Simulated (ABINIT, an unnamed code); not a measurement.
# Converging GW for Ba2SrWO6 (R-3) in ABINIT

Aim: raise bands and screening cutoff together for Ba2SrWO6 (R-3) and follow gap and time.

Method: PBEsol and many-body steps on it, plane waves, in ABINIT 10.8.3.

## 1. The starting structure

It takes space group R-3 (No. 148, trigonal). Conventional cell: a = 6.218 Å, b = 6.218 Å, c = 14.905 Å, α = 90.00°, β = 90.00°, γ = 120.00°. Ba has 12 O at 2.75 to 3.50 Å nearest. Nearest to Sr lie 6 O at 2.46 Å. W has 6 O at 1.97 Å nearest. Nearest to O lie 1 W at 1.97 Å and 1 Sr at 2.46 Å and 4 Ba at 2.75 to 3.50 Å. Farther neighbours and most contacts between anions are not listed.

The cell and positions are those that the Materials Project relaxed with its own functionals (PBE, PBE+U or r2SCAN), kept fixed. Spin-orbit coupling is left out unless a step names it.

## 2. Empty states on the mesh, 2×2×2 mesh, 468 bands

This step: ABINIT 10.8.3; DFT, PBEsol, plane waves, norm-conserving pseudopotentials.

The sums over transitions need many empty states on a uniform mesh; this step solves for them.

File run.abi:

```
acell 3*1.0 Angstrom
rprim 
  3.108866162398 1.794904715713 4.968253647208
  -3.108866162398 1.794904715713 4.968253647208
  0.000000000000 -3.589809431492 4.968253647184
ntypat 4
znucl 56 38 74 8
natom 10
typat 1 1 2 3 4 4 4 4 4 4
xred 
  0.746828000000 0.746828000000 0.746828000000
  0.253172000000 0.253172000000 0.253172000000
  0.000000000000 0.000000000000 0.000000000000
  0.500000000000 0.500000000000 0.500000000000
  0.782256000000 0.285898000000 0.660721000000
  0.714102000000 0.339279000000 0.217744000000
  0.285898000000 0.660721000000 0.782256000000
  0.660721000000 0.782256000000 0.285898000000
  0.339279000000 0.217744000000 0.714102000000
  0.217744000000 0.714102000000 0.339279000000
pp_dirpath "pseudos"
pseudos "Ba.upf, Sr.upf, W.upf, O.upf"
ecut 36
ngkpt 2 2 2
nshiftk 1
shiftk 0 0 0
kptopt 1
chksymbreak 0
iscf -2
irdden 1
istwfk *1
nband 468
nbdbuf 42
tolwfr 1e-09
nstep 60
prtvol 0
indata_prefix "in"
outdata_prefix "out"
tmpdata_prefix "tmp"
```

Command:

```console
$ OMP_NUM_THREADS=2 mpirun -n 4 abinit run.abi > log
```

Numbers of over 12 decimals in the logs are rounded to 6 here.

What it wrote:

```text
.Version 10.8.3 of ABINIT. v10.8.2 released Aug 2026.

 Symmetries : space group R-3 (#148); Bravais hR (rhombohedral)
[... echo of the input left out ...]
== DATASET  1 ==================================================================
-   mpi_nproc: 4, omp_nthreads: 2 (-1 if OMP is not activated)

--- !DatasetInfo
iteration_state: {dtset: 1, }
dimensions: {natom: 10, nkpt: 4, mband: 468, nsppol: 1, nspinor: 1, nspden: 1, mpw: 11612, }
cutoff_energies: {ecut:  36.0, pawecutdg:  -1.0, }
[...]
3.75161    3.75403    3.75403    3.78606    3.79340    3.79342    3.79945    3.80389
   3.80390    3.81733    3.82107    3.82225    3.82247    3.83704    3.83734    3.86440
   3.86609    3.86755    3.87683    3.88272
 prteigrs : prtvol=0 or 1, do not print more k-points.

== END DATASET(S) ==============================================================
================================================================================

 -outvars: echo values of variables after computation  --------
            nband         468
             nkpt           4
          spgroup         148
 [... the other variables as echoed above ...]

 Calculation completed.
```

The job ended after 4.4 min (4 MPI ranks of AMD EPYC 9R45, shared host; peak memory 0.83 GiB; 27 min of CPU time).

This step gave:

| Property | Result |
| --- | --- |
| gap | 2.840 eV |
| k of the valence top | 0.5, 0.5, 0 |
| k of the conduction bottom | 0.5, 0.5, 0 |
| least direct gap | 2.840 eV |
| k points computed | 4 |
| lowest point of the top converged band, above the valence top | 93.1786 eV |

On this mesh the gap is 2.840 eV.

The density comes from a self-consistent run that is not shown.

## 3. Screening, 2×2×2 mesh, 88 bands, screening to 76.2 eV

The RPA dielectric matrix is built and inverted for each q.

This step: RPA screening on PBEsol, plane waves, norm-conserving pseudopotentials.

run.abi, as its differences from that of step 2:

```diff
@@ -28,10 +28,11 @@
 chksymbreak 0
-iscf -2
-irdden 1
 istwfk *1
-nband 468
-nbdbuf 42
-tolwfr 1e-09
-nstep 60
-prtvol 0
+occopt 1
+irdwfk 1
+optdriver 3
+nband 88
+ecuteps 2.8
+inclvkb 2
+awtr 1
+symchi 1
 indata_prefix "in"
```

Command:

```console
$ OMP_NUM_THREADS=1 mpirun -n 8 abinit run.abi > log
```

What it wrote:

```text
.Version 10.8.3 of ABINIT. v10.8.2 released Aug 2026.

 Symmetries : space group R-3 (#148); Bravais hR (rhombohedral)
[... echo of the input left out ...]
== DATASET  1 ==================================================================
-   mpi_nproc: 8, omp_nthreads: 1 (-1 if OMP is not activated)

--- !DatasetInfo
iteration_state: {dtset: 1, }
dimensions: {natom: 10, nkpt: 4, mband: 88, nsppol: 1, nspinor: 1, nspden: 1, mpw: 11612, }
cutoff_energies: {ecut:  36.0, pawecutdg:  -1.0, }
electrons: {nelect:   8.00000000E+01, charge:   0.00000000E+00, occopt:   1.00000000E+00, tsmear:   1.00000000E-02, }

 SCREENING: Calculation of the susceptibility and dielectric matrices

 Based on a program developped by R.W. Godby, V. Olevano, G. Onida, and L. Reining.
 Incorporated in ABINIT by V. Olevano, G.-M. Rignanese, and M. Torrent.
.Using double precision arithmetic ; gwpc =  8

[... cell and pseudopotentials left out ...]
--------------------------------------------------------------------------------

 ==== K-mesh for the wavefunctions ====
 Number of points in the irreducible wedge :     4
[... list of points left out ...]
 Together with  6 symmetry operations and time-reversal symmetry
 yields     8 points in the full Brillouin Zone.

 ==== Q-mesh for the screening function ====
 Number of points in the irreducible wedge :     4
[... list of points left out ...]
 Together with  6 symmetry operations and time-reversal symmetry
 yields     8 points in the full Brillouin Zone.

 setmesh: FFT mesh size selected  =    40x   40x   40
          total number of points  =        64000

 vcoul_init : cutoff-mode = AUXILIARY_FUNCTION
 q-points for optical limit:   1
     1)      0.000010    0.000020    0.000030

- screening: taking advantage of time-reversal symmetry
- Maximum band index for partially occupied states nbvw = 40
- Remaining bands to be divided among processors   nbcw = 48
- Number of bands treated by each node ~6

 Number of electrons calculated from density =   80.0000; Expected =   80.0000
 average of density, n =  0.071268
 r_s =    1.4963
 omega_plasma =   25.7515 [eV]

 calculating chi0 at frequencies [eV] :
  1    0.000000E+00    0.000000E+00
  2    0.000000E+00    2.575153E+01

--------------------------------------------------------------------------------
  q-point number  1        q = ( 0.000000, 0.000000, 0.000000) [r.l.u.]
--------------------------------------------------------------------------------
[... chi0 elements left out ...]
 For q-point:  0.000010 0.000020 0.000030
  dielectric constant =   4.5040
  dielectric constant without local fields =   5.2887

  Average fulfillment of the sum rule on Im[epsilon] for q-point    1 :     34.40  [%]
[... wings left out ...]
  q-point number  2        q = ( 0.500000, 0.000000, 0.000000) [r.l.u.]
--------------------------------------------------------------------------------
[... chi0 elements left out ...]
  Average fulfillment of the sum rule on Im[epsilon] for q-point    2 :     43.76  [%]

 [... 2 further q-points ...]
```

It took 14 s on 8 MPI ranks; peak memory 3.8 GiB.

Numbers from this step:

| Item | Value |
| --- | --- |
| ε∞ with local fields, on this mesh, along the program's q direction | 4.504 |
| the same without local fields | 5.289 |
| plasma frequency | 25.75 eV |
| plane waves in the screening matrix | 259 |

Local fields lower ε∞ by 15 %. On a Γ-centred mesh this coarse the value itself is usually too large, while a short band sum pulls it down.

## 4. 88 bands, 76.2 eV

The self-energy is evaluated for the states that the input lists, and the levels follow from it, in one-shot runs by the linearised quasiparticle equation.

This step: G0W0 on PBEsol, plane waves, norm-conserving pseudopotentials.

run.abi, as its differences from that of step 3:

```diff
@@ -31,8 +31,17 @@
 irdwfk 1
-optdriver 3
+optdriver 4
 nband 88
+gwcalctyp 0
+ecutsigx 36
+symsigma 1
+nkptgw 2
+kptgw 
+  0.5000000000 0.5000000000 0.0000000000
+  0.0000000000 0.0000000000 0.0000000000
+bdgw 
+  39 42
+  38 43
 ecuteps 2.8
-inclvkb 2
-awtr 1
-symchi 1
+irdscr 1
+ppmodel 1
 indata_prefix "in"
```

What it wrote:

```text
.Version 10.8.3 of ABINIT. v10.8.2 released Aug 2026.

 Symmetries : space group R-3 (#148); Bravais hR (rhombohedral)
[... echo of the input left out ...]
== DATASET  1 ==================================================================
-   mpi_nproc: 8, omp_nthreads: 1 (-1 if OMP is not activated)

--- !DatasetInfo
iteration_state: {dtset: 1, }
dimensions: {natom: 10, nkpt: 4, mband: 88, nsppol: 1, nspinor: 1, nspden: 1, mpw: 11612, }
cutoff_energies: {ecut:  36.0, pawecutdg:  -1.0, }
electrons: {nelect:   8.00000000E+01, charge:   0.00000000E+00, occopt:   1.00000000E+00, tsmear:   1.00000000E-02, }

 SIGMA: Calculation of the GW corrections

 Based on a program developped by R.W. Godby, V. Olevano, G. Onida, and L. Reining.
 Incorporated in ABINIT by V. Olevano, G.-M. Rignanese, and M. Torrent.
.Using double precision arithmetic ; gwpc =  8

[... cell and pseudopotentials left out ...]
--------------------------------------------------------------------------------

 ==== K-mesh for the wavefunctions ====
 Number of points in the irreducible wedge :     4
[... list of points left out ...]
 Together with  6 symmetry operations and time-reversal symmetry
 yields     8 points in the full Brillouin Zone.

 ==== Q-mesh for screening function ====
 Number of points in the irreducible wedge :     4
[... list of points left out ...]
 Together with  6 symmetry operations and time-reversal symmetry
 yields     8 points in the full Brillouin Zone.

 vcoul_init : cutoff-mode = AUXILIARY_FUNCTION
 q-points for optical limit:   1
     1)      0.000010    0.000020    0.000030
 setmesh: FFT mesh size selected  =    64x   64x   64
          total number of points  =       262144

 Number of electrons calculated from density =   80.0000; Expected =   80.0000
 average of density, n =  0.071268
 r_s =    1.4963
 omega_plasma =   25.7515 [eV]

 === KS Band Gaps ===
  >>>> For spin  1
   Minimum direct gap =   2.8401 [eV], located at k-point      :   0.5000  0.5000  0.0000
   Fundamental gap    =   2.8401 [eV], Top of valence bands at :   0.5000  0.5000  0.0000
                                       Bottom of conduction at :   0.5000  0.5000  0.0000
 SIGMA fundamental parameters:
 PLASMON POLE MODEL  1
 number of plane-waves for SigmaX                11581
 number of plane-waves for SigmaC and W            259
 number of plane-waves for wavefunctions         11581
 number of bands                                    88
 number of independent spin polarizations            1
 number of spinorial components                      1
 number of k-points in IBZ                           4
 number of q-points in IBZ                           4
 number of symmetry operations                       6
 number of k-points in BZ                            8
 number of q-points in BZ                            8
 number of frequencies for dSigma/dE                 9
 frequency step for dSigma/dE [eV]                0.25
 number of omega for Sigma on real axis              0
 max omega for Sigma on real axis  [eV]           0.00
 zcut for avoiding poles [eV]                     0.10

 EPSILON^-1 parameters (SCR file):
 dimension of the eps^-1 matrix on file            259
 dimension of the eps^-1 matrix used               259
 number of plane-waves for wavefunctions         11581
 number of bands                                    88
 number of q-points in IBZ                           4
 number of frequencies                               2
 number of real frequencies                          1
 number of imag frequencies                          1

 matrix elements of self-energy operator (all in [eV])

 Perturbative Calculation

--- !SelfEnergy_ee
iteration_state: {dtset: 1, }
kpoint     : [   0.500,    0.500,    0.000, ]
spin       : 1
KS_gap     :    2.840
QP_gap     :    4.846
Delta_QP_KS:    2.006
data: !SigmaeeData |
     Band     E0 <VxcDFT>   SigX SigC(E0)      Z dSigC/dE  Sig(E)    E-E0       E
       39   4.911 -19.480 -24.188   4.943   0.773  -0.294 -19.298   0.182   5.093
       40   5.291 -19.062 -23.685   4.933   0.766  -0.306 -18.825   0.237   5.528
       41   8.131 -15.245  -9.765  -2.751   0.822  -0.217 -13.003   2.243  10.374
       42   9.023 -17.856 -12.278  -2.532   0.801  -0.248 -15.416   2.440  11.463

--- !SelfEnergy_ee
iteration_state: {dtset: 1, }
kpoint     : [   0.000,    0.000,    0.000, ]
spin       : 1
KS_gap     :    3.329
QP_gap     :    5.343
Delta_QP_KS:    2.015
data: !SigmaeeData |
     Band     E0 <VxcDFT>   SigX SigC(E0)      Z dSigC/dE  Sig(E)    E-E0       E
       38   5.089 -18.559 -23.170   4.874   0.767  -0.304 -18.357   0.202   5.291
       39   5.089 -18.559 -23.170   4.874   0.767  -0.304 -18.357   0.202   5.291
       40   5.121 -18.869 -23.578   5.003   0.765  -0.307 -18.644   0.225   5.346
       41   8.449 -16.074 -10.878  -2.444   0.814  -0.229 -13.835   2.239  10.689
       42   8.495 -16.216 -10.905  -2.498   0.814  -0.229 -13.927   2.289  10.784
       43   8.495 -16.216 -10.905  -2.498   0.814  -0.229 -13.927   2.289  10.784

== END DATASET(S) ==============================================================
================================================================================

 -outvars: echo values of variables after computation  --------
           etotal      0.0000000000E+00
            nband          88
             nkpt           4
          spgroup         148
 [... the other variables as echoed above ...]

 Calculation completed.
```

Wall time 5.2 s (8 MPI ranks); peak memory 1.7 GiB; 40 s of CPU time.

Numbers from this step:

- G0W0 gap on the points computed: 4.846 eV
- starting gap on the mesh: 2.840 eV
- k of the valence top: 0.5, 0.5, 0
- k of the conduction bottom: 0.5, 0.5, 0
- Z at the valence top: 0.766
- Z at the conduction bottom: 0.822
- least direct G0W0 gap on the computed points: 4.846 eV

The gap on the mesh goes from 2.84 eV to 4.85 eV, a correction of +2.01 eV.

## 5. Screening, 2×2×2 mesh, 197 bands, screening to 141.5 eV

This step: RPA screening on PBEsol, plane waves, norm-conserving pseudopotentials.

run.abi, as its differences from that of step 4:

```diff
@@ -31,17 +31,8 @@
 irdwfk 1
-optdriver 4
-nband 88
-gwcalctyp 0
-ecutsigx 36
-symsigma 1
-nkptgw 2
-kptgw 
-  0.5000000000 0.5000000000 0.0000000000
-  0.0000000000 0.0000000000 0.0000000000
-bdgw 
-  39 42
-  38 43
-ecuteps 2.8
-irdscr 1
-ppmodel 1
+optdriver 3
+nband 197
+ecuteps 5.2
+inclvkb 2
+awtr 1
+symchi 1
 indata_prefix "in"
```

What it wrote:

```text
.Version 10.8.3 of ABINIT. v10.8.2 released Aug 2026.

 Symmetries : space group R-3 (#148); Bravais hR (rhombohedral)
[... echo of the input left out ...]
== DATASET  1 ==================================================================
-   mpi_nproc: 8, omp_nthreads: 1 (-1 if OMP is not activated)

--- !DatasetInfo
iteration_state: {dtset: 1, }
dimensions: {natom: 10, nkpt: 4, mband: 197, nsppol: 1, nspinor: 1, nspden: 1, mpw: 11612, }
cutoff_energies: {ecut:  36.0, pawecutdg:  -1.0, }
electrons: {nelect:   8.00000000E+01, charge:   0.00000000E+00, occopt:   1.00000000E+00, tsmear:   1.00000000E-02, }

 SCREENING: Calculation of the susceptibility and dielectric matrices

 Based on a program developped by R.W. Godby, V. Olevano, G. Onida, and L. Reining.
 Incorporated in ABINIT by V. Olevano, G.-M. Rignanese, and M. Torrent.
.Using double precision arithmetic ; gwpc =  8

[... cell and pseudopotentials left out ...]
--------------------------------------------------------------------------------

 ==== K-mesh for the wavefunctions ====
 Number of points in the irreducible wedge :     4
[... list of points left out ...]
 Together with  6 symmetry operations and time-reversal symmetry
 yields     8 points in the full Brillouin Zone.

 ==== Q-mesh for the screening function ====
 Number of points in the irreducible wedge :     4
[... list of points left out ...]
 Together with  6 symmetry operations and time-reversal symmetry
 yields     8 points in the full Brillouin Zone.

 setmesh: FFT mesh size selected  =    45x   45x   45
          total number of points  =        91125

 vcoul_init : cutoff-mode = AUXILIARY_FUNCTION
 q-points for optical limit:   1
     1)      0.000010    0.000020    0.000030

- screening: taking advantage of time-reversal symmetry
- Maximum band index for partially occupied states nbvw = 40
- Remaining bands to be divided among processors   nbcw = 157
- Number of bands treated by each node ~19

 Number of electrons calculated from density =   80.0000; Expected =   80.0000
 average of density, n =  0.071268
 r_s =    1.4963
 omega_plasma =   25.7515 [eV]

 calculating chi0 at frequencies [eV] :
  1    0.000000E+00    0.000000E+00
  2    0.000000E+00    2.575153E+01

--------------------------------------------------------------------------------
  q-point number  1        q = ( 0.000000, 0.000000, 0.000000) [r.l.u.]
--------------------------------------------------------------------------------
[... chi0 elements left out ...]
 For q-point:  0.000010 0.000020 0.000030
  dielectric constant =   4.5312
  dielectric constant without local fields =   5.4029

  Average fulfillment of the sum rule on Im[epsilon] for q-point    1 :     62.99  [%]
[... wings left out ...]
  q-point number  2        q = ( 0.500000, 0.000000, 0.000000) [r.l.u.]
--------------------------------------------------------------------------------
[... chi0 elements left out ...]
  Average fulfillment of the sum rule on Im[epsilon] for q-point    2 :     68.92  [%]

 [... 2 further q-points ...]
```

Elapsed: 37 s, on 8 MPI ranks; peak memory 5.4 GiB; 4.9 min of CPU time.

This step gave:

```
ε∞ with local fields, on this mesh, along the program's q direction : 4.531
the same without local fields                                       : 5.403
plasma frequency                                                    : 25.75 eV
plane waves in the screening matrix                                 : 621
```

(Continued in part 2 of 2.)

[Paths, hosts, dates, memory and timing lines, banners, echoed tables and standing remarks are left out of the program output.]

[Logs are printed without paths, hosts, clocks, repeated set-up lines and the standing remarks that a program may print on its own settings, such as how far it seeks lower states.]

[Runs of the session that timed out or met a known fault of the program may be left out.]

[Hosts, paths, dates, database ids (printed as entryN), source tags and the programs' standing remarks are cut or masked in the printed files.]

[G0W0 gaps are taken among the corrected bands and points alone; a level outside them can change the order at an edge.]

[Where the unnamed code stands beside ABINIT at settings called matched, ABINIT's density can come from a denser mesh and the files from another edition; pairs whose starting gaps differed by over 0.03 eV were left out, so agreement reads better than it is.]
